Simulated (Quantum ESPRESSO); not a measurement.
# How the functional moves the magnetism of BeCo, part 3 of 3

How much do the magnetic results of BeCo hang on the functional?

Quantum ESPRESSO 7.5; LDA; plane waves with GBRV 1.5 LDA potentials, no spin-orbit coupling (settings of the first rung).

So far, largest spin moment in the atom's sphere (μB): step 2 (rung 1, start ferro +, LDA GBRV, Quantum ESPRESSO) 0.205; step 4 (rung 2, start ferro +, PBEsol GBRV, Quantum ESPRESSO) 0.377; step 6 (rung 3, start ferro +, PBE GBRV, Quantum ESPRESSO) 0.363; step 8 (rung 4, start ferro +, GBRV PBE, Quantum ESPRESSO) 0.357; step 10 (rung 5, start ferro +, revPBE GBRV PBE, Quantum ESPRESSO) 0.368.

**12. Rung 6, start ferro +**

Level of this step: RPBE; plane waves with GBRV 1.5 PBE potentials, no spin-orbit coupling (Quantum ESPRESSO).

pw.in reads:

```
&CONTROL
  calculation = 'scf'
  prefix = 'pwscf'
  outdir = './tmp'
  pseudo_dir = './pseudo'
  disk_io = 'nowf'
  tprnfor = .true.
  tstress = .true.
/
&SYSTEM
  ibrav = 0
  nat = 2
  ntyp = 2
  ecutwfc = 40
  ecutrho = 280
  nbnd = 18
  input_dft = 'rpbe'
  occupations = 'smearing'
  smearing = 'fd'
  degauss = 0.00999582
  nspin = 2
  starting_magnetization(1) = 0
  starting_magnetization(2) = 0.1176
/
&ELECTRONS
  conv_thr = 4d-09
  electron_maxstep = 150
  mixing_beta = 0.3
/
ATOMIC_SPECIES
Be      9.0122 be_pbe_v1.4.uspp.F.UPF
Co     58.9332 co_pbe_v1.2.uspp.F.UPF
CELL_PARAMETERS bohr
   4.9246262808    0.0000000000    0.0000000000
   0.0000000000    4.9246262808    0.0000000000
   0.0000000000    0.0000000000    4.9246262808
ATOMIC_POSITIONS crystal
Be      0.0000000000    0.0000000000    0.0000000000
Co      0.5000000000    0.5000000000    0.5000000000
K_POINTS automatic
10 10 10 0 0 0
```

The run is started by

```sh
$ OMP_NUM_THREADS=1 mpirun -n 2 pw.x -nk 2 -in pw.in > pw.out
```

Output:

```text
     [... lines left out ...]
Program PWSCF v.7.5 starts
     [... lines left out ...]
     number of atoms/cell      =            2
     [... lines left out ...]
     number of electrons       =        21.00
     number of Kohn-Sham states=           18
     kinetic-energy cutoff     =      40.0000  Ry
     charge density cutoff     =     280.0000  Ry
     scf convergence threshold =      4.0E-09
     [... lines left out ...]
     48 Sym. Ops., with inversion, found
     [... lines left out ...]
     number of k points=    56  Fermi-Dirac smearing, width (Ry)=  0.0100
     [... lines left out ...]
     iteration # 16     ecut=    40.00 Ry     beta= 0.30
     [... lines left out ...]
     Magnetic moment per site  (integrated on atomic sphere of radius R)
     atom   1 (R=0.357)  charge=  3.1795  magn= -0.0181
     atom   2 (R=0.357)  charge= 15.1405  magn=  0.3706
     [... lines left out ...]
     the Fermi energy is    14.6928 ev
!    total energy              =    -326.90180142 Ry
     estimated scf accuracy    <          6.0E-11 Ry
     smearing contrib. (-TS)   =      -0.00858012 Ry
     [... lines left out ...]
     total magnetization       =     0.35 Bohr mag/cell
     absolute magnetization    =     0.41 Bohr mag/cell
     convergence has been achieved in  16 iterations
     [... lines left out ...]
     Total force =     0.000000     Total SCF correction =     0.000000
     [... lines left out ...]
          total   stress  (Ry/bohr**3)                   (kbar)     P=       21.32
     [... lines left out ...]
```

Wall time 7.9 s (2 MPI ranks of Intel Xeon Platinum 8488C (Sapphire Rapids), shared host); peak memory 0.17 GiB; 15 s of CPU time.

This step gave:

```yaml
magnetization: 0.346 μB
final_state: ferromagnetic
largest_moment: 0.3706 μB
```

**13. Rung 6, start antiferro q=(1/2,1/2,1/2) +-**

pw.in reads:

```
&CONTROL
  calculation = 'scf'
  prefix = 'pwscf'
  outdir = './tmp'
  pseudo_dir = './pseudo'
  disk_io = 'nowf'
  tprnfor = .true.
  tstress = .true.
/
&SYSTEM
  ibrav = 0
  nat = 4
  ntyp = 3
  ecutwfc = 40
  ecutrho = 280
  nbnd = 30
  input_dft = 'rpbe'
  occupations = 'smearing'
  smearing = 'fd'
  degauss = 0.00999582
  nspin = 2
  starting_magnetization(1) = 0
  starting_magnetization(2) = 0.1176
  starting_magnetization(3) = -0.1176
/
&ELECTRONS
  conv_thr = 8d-09
  electron_maxstep = 150
  mixing_beta = 0.3
/
ATOMIC_SPECIES
Be      9.0122 be_pbe_v1.4.uspp.F.UPF
Co1    58.9332 co_pbe_v1.2.uspp.F.UPF
Co2    58.9332 co_pbe_v1.2.uspp.F.UPF
CELL_PARAMETERS bohr
   9.8492525615    0.0000000000    0.0000000000
   4.9246262808    4.9246262808    0.0000000000
   4.9246262808    0.0000000000    4.9246262808
ATOMIC_POSITIONS crystal
Be      0.0000000000    0.0000000000    0.0000000000
Be      0.5000000000    0.0000000000    0.0000000000
Co1     0.7500000000    0.5000000000    0.5000000000
Co2     0.2500000000    0.5000000000    0.5000000000
K_POINTS automatic
5 10 10 0 0 0
```

Output:

```text
     [... lines left out ...]
Program PWSCF v.7.5 starts
     [... lines left out ...]
     number of atoms/cell      =            4
     [... lines left out ...]
     number of electrons       =        42.00
     number of Kohn-Sham states=           30
     kinetic-energy cutoff     =      40.0000  Ry
     charge density cutoff     =     280.0000  Ry
     scf convergence threshold =      8.0E-09
     [... lines left out ...]
     48 Sym. Ops., with inversion, found (24 have fractional translation)
     [... lines left out ...]
     number of k points=    28  Fermi-Dirac smearing, width (Ry)=  0.0100
     [... lines left out ...]
     iteration # 18     ecut=    40.00 Ry     beta= 0.30
     [... lines left out ...]
     Magnetic moment per site  (integrated on atomic sphere of radius R)
     atom   1 (R=0.179)  charge=  3.1795  magn= -0.0001
     atom   2 (R=0.179)  charge=  3.1795  magn= -0.0001
     atom   3 (R=0.179)  charge= 15.1423  magn=  0.0016
     atom   4 (R=0.179)  charge= 15.1423  magn=  0.0017
     [... lines left out ...]
     the Fermi energy is    14.6571 ev
!    total energy              =    -653.80336076 Ry
     estimated scf accuracy    <          3.7E-09 Ry
     smearing contrib. (-TS)   =      -0.01810402 Ry
     [... lines left out ...]
     total magnetization       =     0.00 Bohr mag/cell
     absolute magnetization    =     0.00 Bohr mag/cell
     convergence has been achieved in  18 iterations
     [... lines left out ...]
     Total force =     0.000000     Total SCF correction =     0.000000
     [... lines left out ...]
          total   stress  (Ry/bohr**3)                   (kbar)     P=       18.22
     [... lines left out ...]
```

The job ended after 28 s (2 MPI ranks; peak memory 0.23 GiB; 55 s of CPU time).

This step gave:

| Item | Value |
| --- | --- |
| magnetization | 0 μB |
| final state | non-magnetic |
| largest moment | 0 μB |

**14. Side by side**

Ladder, by row:

```
rung  functional       potentials  state from the first start  state from the second start  second less first (meV a seeded atom)  moment, first (μB)  moment, second (μB)  CPU time (s)
   1         LDA     GBRV 1.5 LDA               ferromagnetic                 non-magnetic                                0.09072               0.205                    0         79.17
   2      PBEsol  GBRV 1.5 PBEsol               ferromagnetic                 non-magnetic                                  1.692              0.3771              0.00208         101.3
   3         PBE     GBRV 1.5 PBE               ferromagnetic                 non-magnetic                                  1.502              0.3633             0.001229         72.53
   4          WC     GBRV 1.5 PBE               ferromagnetic                 non-magnetic                                  1.034              0.3573             0.001191         82.26
   5      revPBE     GBRV 1.5 PBE               ferromagnetic                 non-magnetic                                  1.595              0.3677             0.002793          71.7
   6        RPBE     GBRV 1.5 PBE               ferromagnetic                 non-magnetic                                  1.647              0.3706             0.001656          70.8
```

**15. Outcome**

- range of the largest moment, first start: 0.205 to 0.377 μB; second start 0 to 0.00279 μB
- range of CPU time: 71 s to 1.7 min
- range of the energy difference: 0.0907 to 1.69 meV a seeded atom

In words: For the first start the functionals give moments from 0.205 to 0.377 μB; all use the same cell, so differences in their own lattice constants don't enter. Rungs 4, 5 and 6 use pseudopotentials made with another functional. Energies are free energies at an electronic temperature of 1580 K, which lowers moments and differences where the moments are itinerant.

[Logs and program files are shortened in this print: banners, set-up blocks, solver, clock and traceback lines can be left out without a mark of their own.]

[Logs are printed without paths, hosts, clocks, repeated set-up lines and the standing remarks that a program may print on its own settings, such as how far it seeks lower states.]

[Hosts, paths, dates, database ids (printed as entryN), source tags and the programs' standing remarks are cut or masked in the printed files.]

[Where a cell is said to come from a database of computed structures, the database is the Materials Project.]
